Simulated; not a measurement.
**Cost against accuracy in the optics of H3C2**

Aim: to see which settings the spectrum of H3C2 depends on, and what each costs. The cell comes from an older database entry, whose edges can differ from later determinations, mostly by under a per cent.

Main program and level: unnamed code; DFT, PBE, plane-wave PAW, default files, scalar-relativistic, independent-particle optical response without local fields.

## (1) Starting point

Symmetry: C2/m, No. 12, monoclinic system. The conventional cell has a = 7.159 Å, b = 6.455 Å, c = 4.078 Å, α = 90.00°, β = 101.05°, γ = 90.00°. Nearest to C lie 3 H at 1.07 to 1.09 Å and 1 C at 1.47 Å. Nearest to C lie 2 C at 1.20 to 1.47 Å. H has 1 C at 1.07 Å nearest. Nearest to H lie 1 C at 1.09 Å. Farther neighbours are not listed.

## (2) Spectrum

With the density converged, the vertical transitions are summed over the zone.

input.yaml reads:

```yaml
crystal:
  lattice:
    - [3.579445, -3.227645, 0.0]
    - [3.579445, 3.227645, 0.0]
    - [-0.7818911305, 0.0, 4.0025240002]
  atoms:
    - { symbol: C, position: [0.7268, 0.7268, 0.719] }
    - { symbol: C, position: [0.2732, 0.2732, 0.281] }
    - { symbol: C, position: [0.9213, 0.9213, 0.9161] }
    - { symbol: C, position: [0.0787, 0.0787, 0.0839] }
    - { symbol: H, position: [0.4854, 0.217, 0.2281] }
    - { symbol: H, position: [0.783, 0.5146, 0.7719] }
    - { symbol: H, position: [0.5146, 0.783, 0.7719] }
    - { symbol: H, position: [0.217, 0.4854, 0.2281] }
    - { symbol: H, position: [0.73, 0.73, 0.4525] }
    - { symbol: H, position: [0.27, 0.27, 0.5475] }
kpoints:
  mp_grid: { grid: [5, 5, 6] }
scf:
  occupations: { method: fixed }
hamiltonian:
  xc: pbe
  pseudopotentials: { kind: paw }
output:
  optics:
    e_range: [0, 14]
    de: 0.05
    sigma: 0.1
    nscf_kmesh: { grid: [6, 6, 6] }
    bands: { spectra_wanted_up_to: 14 }
```

The run is started by

```
dft run input.yaml --threads 4 --pin off --max-ram 8192MiB --backend cpu --events-out ev --progress --plain --runs-dir out
```

Numbers of over 12 decimals in the logs are rounded to 6 here.

The program printed:

```text
[...]
Crystal: 10 atoms, lattice volume = 92.484 Å³
Basis set: ecut = 420 eV, 1795 PW (Γ)
Bands: 21, of which v1, the nominal top of the filled ones, is band 11 counted from 1 (10 counted from 0)
[...]
Space group: C2/m (ITA 12), of the structure as read, at distance tolerance 4.5e-5 Å
k-points: 48 of 150
[...]
preconditioner: auto → none  [insulator: Δε(μ)=5.205 eV  Ē_g=15.037 eV  n_scr=16 (ndim 8)  ℏωp=18.1 eV  f_vac=0.040  ε∞_Penn≈2.5]
[...]
SCF 1 converged in 9 iterations: F = -1098.429693 eV  dr2 = 1.79e-12
[...]
SCF converged after 9 iterations
Free energy (F): -1098.429693 eV
[...]
Fermi energy:    -0.630467 eV
[...]
(head of the table of spectra)
# eps_inf(xx yy zz) = 3.276779 2.343539 2.748174
# eps_inf_bands = all
# eps_inf_summed_bands(xx yy zz) = 3.232397 2.283773 2.693870
# eps_inf_completed(xx yy zz) = 3.276779 2.343539 2.748174
# k_sum = mesh_cells
# eps2_relative_error = 0.0016
# eps_inf_relative_error = 0.0043
# f_sum_n_eff(xx yy zz) = 16.803821 15.483080 15.995639 of n_electrons = 22.000000
# f_sum_n_eff_momentum_only(xx yy zz) = 18.220584 17.096178 17.515469
# n_bands = 36
# n_bands_set_by = photon_energy
# valid_up_to_ev = 20.810787
# evaluated_top_ev = 37.700000
# all_electron_strengths = true
# band_completion = completed
# lanczos_steps = 7
# wanted_up_to_ev = 14.000000
# change_inside_cells = 0.0007 (estimated)
```

It took 48 s on 4 threads of AMD EPYC (Zen 3), shared host; peak memory 0.95 GiB; 2.9 min of CPU time.

Numbers from this step:

```
electronic dielectric constant ε∞, mean over x, y and z (by symmetry where fewer were run) : 2.789
absorption onset, first axis (α over 10⁴ cm⁻¹, or the direct gap if that lies higher)      : 5.534 eV
main peak of Im epsilon, first axis                                                        : 6.376 eV
centre of weight of the strongest loss peak in the window                                  : 8.445 eV
least direct gap on the mesh                                                               : 5.283 eV
bands summed                                                                               : 36
spectra valid up to                                                                        : 20.81 eV
program's estimate of the k-sum error in Im epsilon                                        : 0.16 %
electrons in the f-sum                                                                     : 16.80
```

The Im ε has structure finer than the step of the table below, so its rows give means over 0.5 eV, whole bins alone (the curve runs from 0 to 14 eV). Peaks (eV: height): E ∥ x 6.40: 16.1, 13.80: 3.21; E ∥ y 6.30: 1.33, 10.50: 3.21, 12.10: 5.52, 13.15: 3.29; E ∥ z 6.60: 6.61, 9.90: 3.37, 11.80: 3.30, 13.80: 2.99.

Im ε against photon energy; means over each step:

| photon energy (eV) | E ∥ x | E ∥ y | E ∥ z |
| --- | --- | --- | --- |
| 5.0 | 0 | 9.3e-5 | 7.2e-6 |
| 5.5 | 0.157 | 0.0146 | 0.135 |
| 6.0 | 4.85 | 0.549 | 2.20 |
| 6.5 | 13.5 | 1.25 | 6.19 |
| 7.0 | 6.71 | 0.754 | 3.11 |
| 7.5 | 2.02 | 0.503 | 1.07 |
| 8.0 | 1.08 | 0.771 | 0.869 |
| 8.5 | 0.676 | 0.532 | 0.596 |
| 9.0 | 0.441 | 0.538 | 0.595 |
| 9.5 | 0.488 | 0.899 | 1.37 |
| 10.0 | 1.17 | 1.64 | 2.99 |
| 10.5 | 1.90 | 2.84 | 2.36 |
| 11.0 | 1.59 | 2.27 | 1.87 |
| 11.5 | 1.86 | 2.90 | 2.39 |
| 12.0 | 2.08 | 4.67 | 2.97 |
| 12.5 | 1.59 | 3.72 | 2.80 |
| 13.0 | 1.60 | 2.97 | 2.25 |
| 13.5 | 2.56 | 2.90 | 2.70 |

## (3) Scissors of 0.4 eV

The gap is opened by hand; the transitions move up and the static response falls.

input.yaml, as its differences from that of step 2:

```diff
@@ -28,2 +28,3 @@
     sigma: 0.1
+    scissors: 0.4
     nscf_kmesh: { grid: [6, 6, 6] }
```

The program printed:

```text
[...]
Crystal: 10 atoms, lattice volume = 92.484 Å³
Basis set: ecut = 420 eV, 1795 PW (Γ)
Bands: 21, of which v1, the nominal top of the filled ones, is band 11 counted from 1 (10 counted from 0)
[...]
k-points: 48 of 150
[...]
SCF 1 converged in 9 iterations: F = -1098.429693 eV  dr2 = 1.79e-12
[...]
SCF converged after 9 iterations
Free energy (F): -1098.429693 eV
[...]
Fermi energy:    -0.630467 eV
[...]
(head of the table of spectra)
# eps_inf(xx yy zz) = 3.172898 2.299758 2.678880
# eps_inf_bands = all
# eps_inf_summed_bands(xx yy zz) = 3.126193 2.235769 2.620906
# eps_inf_completed(xx yy zz) = 3.172898 2.299758 2.678880
# k_sum = mesh_cells
# eps2_relative_error = 0.0016
# eps_inf_relative_error = 0.0044
# f_sum_n_eff(xx yy zz) = 16.659850 15.259282 15.800580 of n_electrons = 22.000000
# f_sum_n_eff_momentum_only(xx yy zz) = 18.074996 16.869497 17.319491
# n_bands = 35
# n_bands_set_by = photon_energy
# valid_up_to_ev = 20.587596
# evaluated_top_ev = 37.200000
# all_electron_strengths = true
# band_completion = completed
# lanczos_steps = 7
# wanted_up_to_ev = 14.000000
# change_inside_cells = 0.0008 (estimated)
```

Elapsed: 43 s, on 4 threads; peak memory 0.94 GiB.

This step gave:

* electronic dielectric constant ε∞, mean over x, y and z (by symmetry where fewer were run): 2.717
* absorption onset, first axis (α over 10⁴ cm⁻¹, or the direct gap if that lies higher): 5.928 eV
* main peak of Im epsilon, first axis: 6.776 eV
* centre of weight of the strongest loss peak in the window: 8.857 eV
* least direct gap on the mesh: 5.683 eV
* bands summed: 35
* spectra valid up to: 20.59 eV
* electrons in the f-sum: 16.66

The runs together, line E ∥ x. Table of Im ε, E ∥ x by photon energy; read off at these points:

| photon energy (eV) | base run | scissors of 0.4 eV |
| --- | --- | --- |
| 5.00 | 0 | 0 |
| 5.50 | 0.0582 | 0 |
| 6.00 | 3.65 | 0.189 |
| 6.40 | 16.1 | 3.65 |
| 6.50 | 13.4 | 6.51 |
| 6.80 | 11.2 | 16.1 |
| 7.00 | 5.96 | 11.8 |
| 7.50 | 1.98 | 4.49 |
| 8.00 | 1.07 | 1.8 |
| 8.50 | 0.705 | 0.942 |
| 9.00 | 0.428 | 0.646 |
| 9.50 | 0.463 | 0.415 |
| 10.00 | 1.16 | 0.499 |
| 10.50 | 2.02 | 1.47 |
| 11.00 | 1.61 | 1.89 |
| 11.50 | 1.76 | 1.52 |
| 12.00 | 2.09 | 1.96 |
| 12.50 | 1.55 | 1.77 |
| 13.00 | 1.49 | 1.62 |
| 13.50 | 2.65 | 1.60 |
| 13.80 | 3.21 | 2.25 |
| 14.00 | 2.70 | 2.90 |

ε∞ goes from 2.79 to 2.72, the least direct gap goes from 5.28 to 5.68 eV, the onset goes from 5.53 to 5.93 eV and the main peak goes from 6.38 to 6.78 eV, at about the same cost.

## (4) Scissors of 0.8 eV

input.yaml, as its differences from that of step 3:

```diff
@@ -28,3 +28,3 @@
     sigma: 0.1
-    scissors: 0.4
+    scissors: 0.8
     nscf_kmesh: { grid: [6, 6, 6] }
```

The program printed:

```text
[...]
Crystal: 10 atoms, lattice volume = 92.484 Å³
Basis set: ecut = 420 eV, 1795 PW (Γ)
Bands: 21, of which v1, the nominal top of the filled ones, is band 11 counted from 1 (10 counted from 0)
[...]
k-points: 48 of 150
[...]
SCF 1 converged in 9 iterations: F = -1098.429693 eV  dr2 = 1.79e-12
[...]
SCF converged after 9 iterations
Free energy (F): -1098.429693 eV
[...]
Fermi energy:    -0.630467 eV
[...]
(head of the table of spectra)
# eps_inf(xx yy zz) = 3.079283 2.259266 2.615904
# eps_inf_bands = all
# eps_inf_summed_bands(xx yy zz) = 3.029172 2.190550 2.553555
# eps_inf_completed(xx yy zz) = 3.079283 2.259266 2.615904
# k_sum = mesh_cells
# eps2_relative_error = 0.0016
# eps_inf_relative_error = 0.0042
# f_sum_n_eff(xx yy zz) = 16.485633 15.028613 15.595295 of n_electrons = 22.000000
# f_sum_n_eff_momentum_only(xx yy zz) = 17.898116 16.636508 17.113533
# n_bands = 34
# n_bands_set_by = photon_energy
# valid_up_to_ev = 20.499968
# evaluated_top_ev = 37.000000
# all_electron_strengths = true
# band_completion = completed
# lanczos_steps = 8
# wanted_up_to_ev = 14.000000
# change_inside_cells = 0.0010 (estimated)
```

Run time: 42 s. Hardware: 4 threads; peak memory 0.95 GiB; 2.6 min of CPU time.

Numbers from this step:

- electronic dielectric constant ε∞, mean over x, y and z (by symmetry where fewer were run): 2.651
- absorption onset, first axis (α over 10⁴ cm⁻¹, or the direct gap if that lies higher): 6.323 eV
- main peak of Im epsilon, first axis: 7.176 eV
- centre of weight of the strongest loss peak in the window: 9.270 eV
- least direct gap on the mesh: 6.083 eV
- bands summed: 34
- spectra valid up to: 20.50 eV
- electrons in the f-sum: 16.49

The runs together, line E ∥ x. Table of Im ε, E ∥ x by photon energy; read off at these points:

| photon energy (eV) | base run | scissors of 0.8 eV |
| --- | --- | --- |
| 5.00 | 0 | 0 |
| 5.50 | 0.0582 | 0 |
| 6.00 | 3.65 | 2.8e-5 |
| 6.40 | 16.1 | 0.189 |
| 6.50 | 13.4 | 0.473 |
| 7.00 | 5.96 | 10.2 |
| 7.20 | 3.44 | 16.1 |
| 7.50 | 1.98 | 11.8 |
| 8.00 | 1.07 | 3.44 |
| 8.50 | 0.705 | 1.55 |
| 9.00 | 0.428 | 0.837 |
| 9.50 | 0.463 | 0.531 |
| 10.00 | 1.16 | 0.436 |
| 10.50 | 2.02 | 0.550 |
| 11.00 | 1.61 | 1.73 |
| 11.50 | 1.76 | 1.75 |
| 12.00 | 2.09 | 1.52 |
| 12.50 | 1.55 | 2.29 |
| 13.00 | 1.49 | 1.59 |
| 13.50 | 2.65 | 1.71 |
| 13.80 | 3.21 | 1.49 |
| 14.00 | 2.70 | 1.73 |

ε∞ goes from 2.79 to 2.65, the least direct gap goes from 5.28 to 6.08 eV, the onset goes from 5.53 to 6.32 eV and the main peak goes from 6.38 to 7.18 eV, at about the same cost.

## (5) Scissors of 1.2 eV

A scissors shift moves all empty bands up rigidly, as a cheap stand-in for the quasiparticle correction.

input.yaml, as its differences from that of step 4:

```diff
@@ -28,3 +28,3 @@
     sigma: 0.1
-    scissors: 0.8
+    scissors: 1.2
     nscf_kmesh: { grid: [6, 6, 6] }
```

The program printed:

```text
[...]
Crystal: 10 atoms, lattice volume = 92.484 Å³
Basis set: ecut = 420 eV, 1795 PW (Γ)
Bands: 21, of which v1, the nominal top of the filled ones, is band 11 counted from 1 (10 counted from 0)
[...]
k-points: 48 of 150
[...]
SCF 1 converged in 9 iterations: F = -1098.429693 eV  dr2 = 1.79e-12
[...]
SCF converged after 9 iterations
Free energy (F): -1098.429693 eV
[...]
Fermi energy:    -0.630467 eV
[...]
(head of the table of spectra)
# eps_inf(xx yy zz) = 2.994515 2.221109 2.558036
# eps_inf_bands = all
# eps_inf_summed_bands(xx yy zz) = 2.939824 2.146012 2.490791
# eps_inf_completed(xx yy zz) = 2.994515 2.221109 2.558036
# k_sum = mesh_cells
# eps2_relative_error = 0.0017
# eps_inf_relative_error = 0.0043
# f_sum_n_eff(xx yy zz) = 16.285174 14.719428 15.371757 of n_electrons = 22.000000
# f_sum_n_eff_momentum_only(xx yy zz) = 17.702846 16.341266 16.896775
# n_bands = 33
# n_bands_set_by = photon_energy
# valid_up_to_ev = 20.409079
# evaluated_top_ev = 37.000000
# all_electron_strengths = true
# band_completion = completed
# lanczos_steps = 8
# wanted_up_to_ev = 14.000000
# change_inside_cells = 0.0011 (estimated)
```

Elapsed: 41 s, on 4 threads; peak memory 0.94 GiB; 2.6 min of CPU time.

This step gave:

| Item | Value |
| --- | --- |
| electronic dielectric constant ε∞, mean over x, y and z (by symmetry where fewer were run) | 2.591 |
| absorption onset, first axis (α over 10⁴ cm⁻¹, or the direct gap if that lies higher) | 6.718 eV |
| main peak of Im epsilon, first axis | 7.576 eV |
| centre of weight of the strongest loss peak in the window | 9.681 eV |
| least direct gap on the mesh | 6.483 eV |
| bands summed | 33 |
| spectra valid up to | 20.41 eV |
| program's estimate of the k-sum error in Im epsilon | 0.17 % |
| electrons in the f-sum | 16.29 |

The runs together, line E ∥ x. The Im ε, E ∥ x by photon energy; read off at these points:

| photon energy (eV) | base run | scissors of 1.2 eV |
| --- | --- | --- |
| 5.250 | 1.6e-4 | 0 |
| 5.500 | 0.0582 | 0 |
| 5.750 | 0.832 | 0 |
| 6.000 | 3.65 | 0 |
| 6.250 | 12.5 | 0 |
| 6.400 | 16.1 | 2.8e-5 |
| 6.500 | 13.4 | 6.9e-4 |
| 6.750 | 11.7 | 0.115 |
| 7.000 | 5.96 | 1.34 |
| 7.250 | 2.97 | 4.93 |
| 7.500 | 1.98 | 14.7 |
| 7.600 | 1.8 | 16.1 |
| 7.750 | 1.45 | 12.3 |
| 8.000 | 1.07 | 11.2 |
| 8.250 | 0.797 | 5.12 |
| 8.500 | 0.705 | 2.60 |
| 8.750 | 0.491 | 1.91 |
| 9.000 | 0.428 | 1.36 |
| 9.250 | 0.453 | 1.00 |
| 9.500 | 0.463 | 0.767 |
| 9.750 | 0.581 | 0.684 |
| 10.000 | 1.16 | 0.471 |
| 10.250 | 1.81 | 0.419 |
| 10.500 | 2.02 | 0.464 |
| 10.750 | 1.69 | 0.476 |
| 11.000 | 1.61 | 0.635 |
| 11.250 | 1.56 | 1.31 |
| 11.500 | 1.76 | 1.88 |
| 11.750 | 2.46 | 1.96 |
| 12.000 | 2.09 | 1.66 |
| 12.250 | 1.55 | 1.56 |
| 12.500 | 1.55 | 1.60 |
| 12.750 | 1.71 | 1.85 |
| 13.000 | 1.49 | 2.54 |
| 13.250 | 1.82 | 1.92 |
| 13.500 | 2.65 | 1.53 |
| 13.750 | 3.18 | 1.58 |
| 13.800 | 3.21 | 1.62 |
| 14.000 | 2.70 | 1.67 |

ε∞ goes from 2.79 to 2.59, the least direct gap goes from 5.28 to 6.48 eV, the onset goes from 5.53 to 6.72 eV and the main peak goes from 6.38 to 7.58 eV, at about the same cost.

## (6) Scissors of 1.6 eV

input.yaml, as its differences from that of step 5:

```diff
@@ -28,3 +28,3 @@
     sigma: 0.1
-    scissors: 1.2
+    scissors: 1.6
     nscf_kmesh: { grid: [6, 6, 6] }
```

The program printed:

```text
[...]
Crystal: 10 atoms, lattice volume = 92.484 Å³
Basis set: ecut = 420 eV, 1795 PW (Γ)
Bands: 21, of which v1, the nominal top of the filled ones, is band 11 counted from 1 (10 counted from 0)
[...]
k-points: 48 of 150
[...]
SCF 1 converged in 9 iterations: F = -1098.429693 eV  dr2 = 1.79e-12
[...]
SCF converged after 9 iterations
Free energy (F): -1098.429693 eV
[...]
Fermi energy:    -0.630467 eV
[...]
(head of the table of spectra)
# eps_inf(xx yy zz) = 2.916248 2.185828 2.504180
# eps_inf_bands = all
# eps_inf_summed_bands(xx yy zz) = 2.856649 2.102785 2.431431
# eps_inf_completed(xx yy zz) = 2.916248 2.185828 2.504180
# k_sum = mesh_cells
# eps2_relative_error = 0.0017
# eps_inf_relative_error = 0.0044
# f_sum_n_eff(xx yy zz) = 16.040741 14.384306 15.113039 of n_electrons = 22.000000
# f_sum_n_eff_momentum_only(xx yy zz) = 17.460153 16.005763 16.659896
# n_bands = 32
# n_bands_set_by = photon_energy
# valid_up_to_ev = 19.996574
# evaluated_top_ev = 36.700000
# all_electron_strengths = true
# band_completion = completed
# lanczos_steps = 8
# wanted_up_to_ev = 14.000000
# change_inside_cells = 0.0011 (estimated)
```

Wall time 40 s (4 threads); peak memory 0.94 GiB; 2.5 min of CPU time.

This step gave:

- electronic dielectric constant ε∞, mean over x, y and z (by symmetry where fewer were run): 2.535
- absorption onset, first axis (α over 10⁴ cm⁻¹, or the direct gap if that lies higher): 7.114 eV
- main peak of Im epsilon, first axis: 7.976 eV
- centre of weight of the strongest loss peak in the window: 10.09 eV
- least direct gap on the mesh: 6.883 eV
- bands summed: 32
- spectra valid up to: 20.00 eV
- electrons in the f-sum: 16.04

[end of part 1 of 2]

[Logs are printed without paths, hosts, clocks, repeated set-up lines and the standing remarks that a program may print on its own settings, such as how far it seeks lower states.]

[Hosts, paths, dates, database ids (printed as entryN), source tags and the programs' standing remarks are cut or masked in the printed files.]
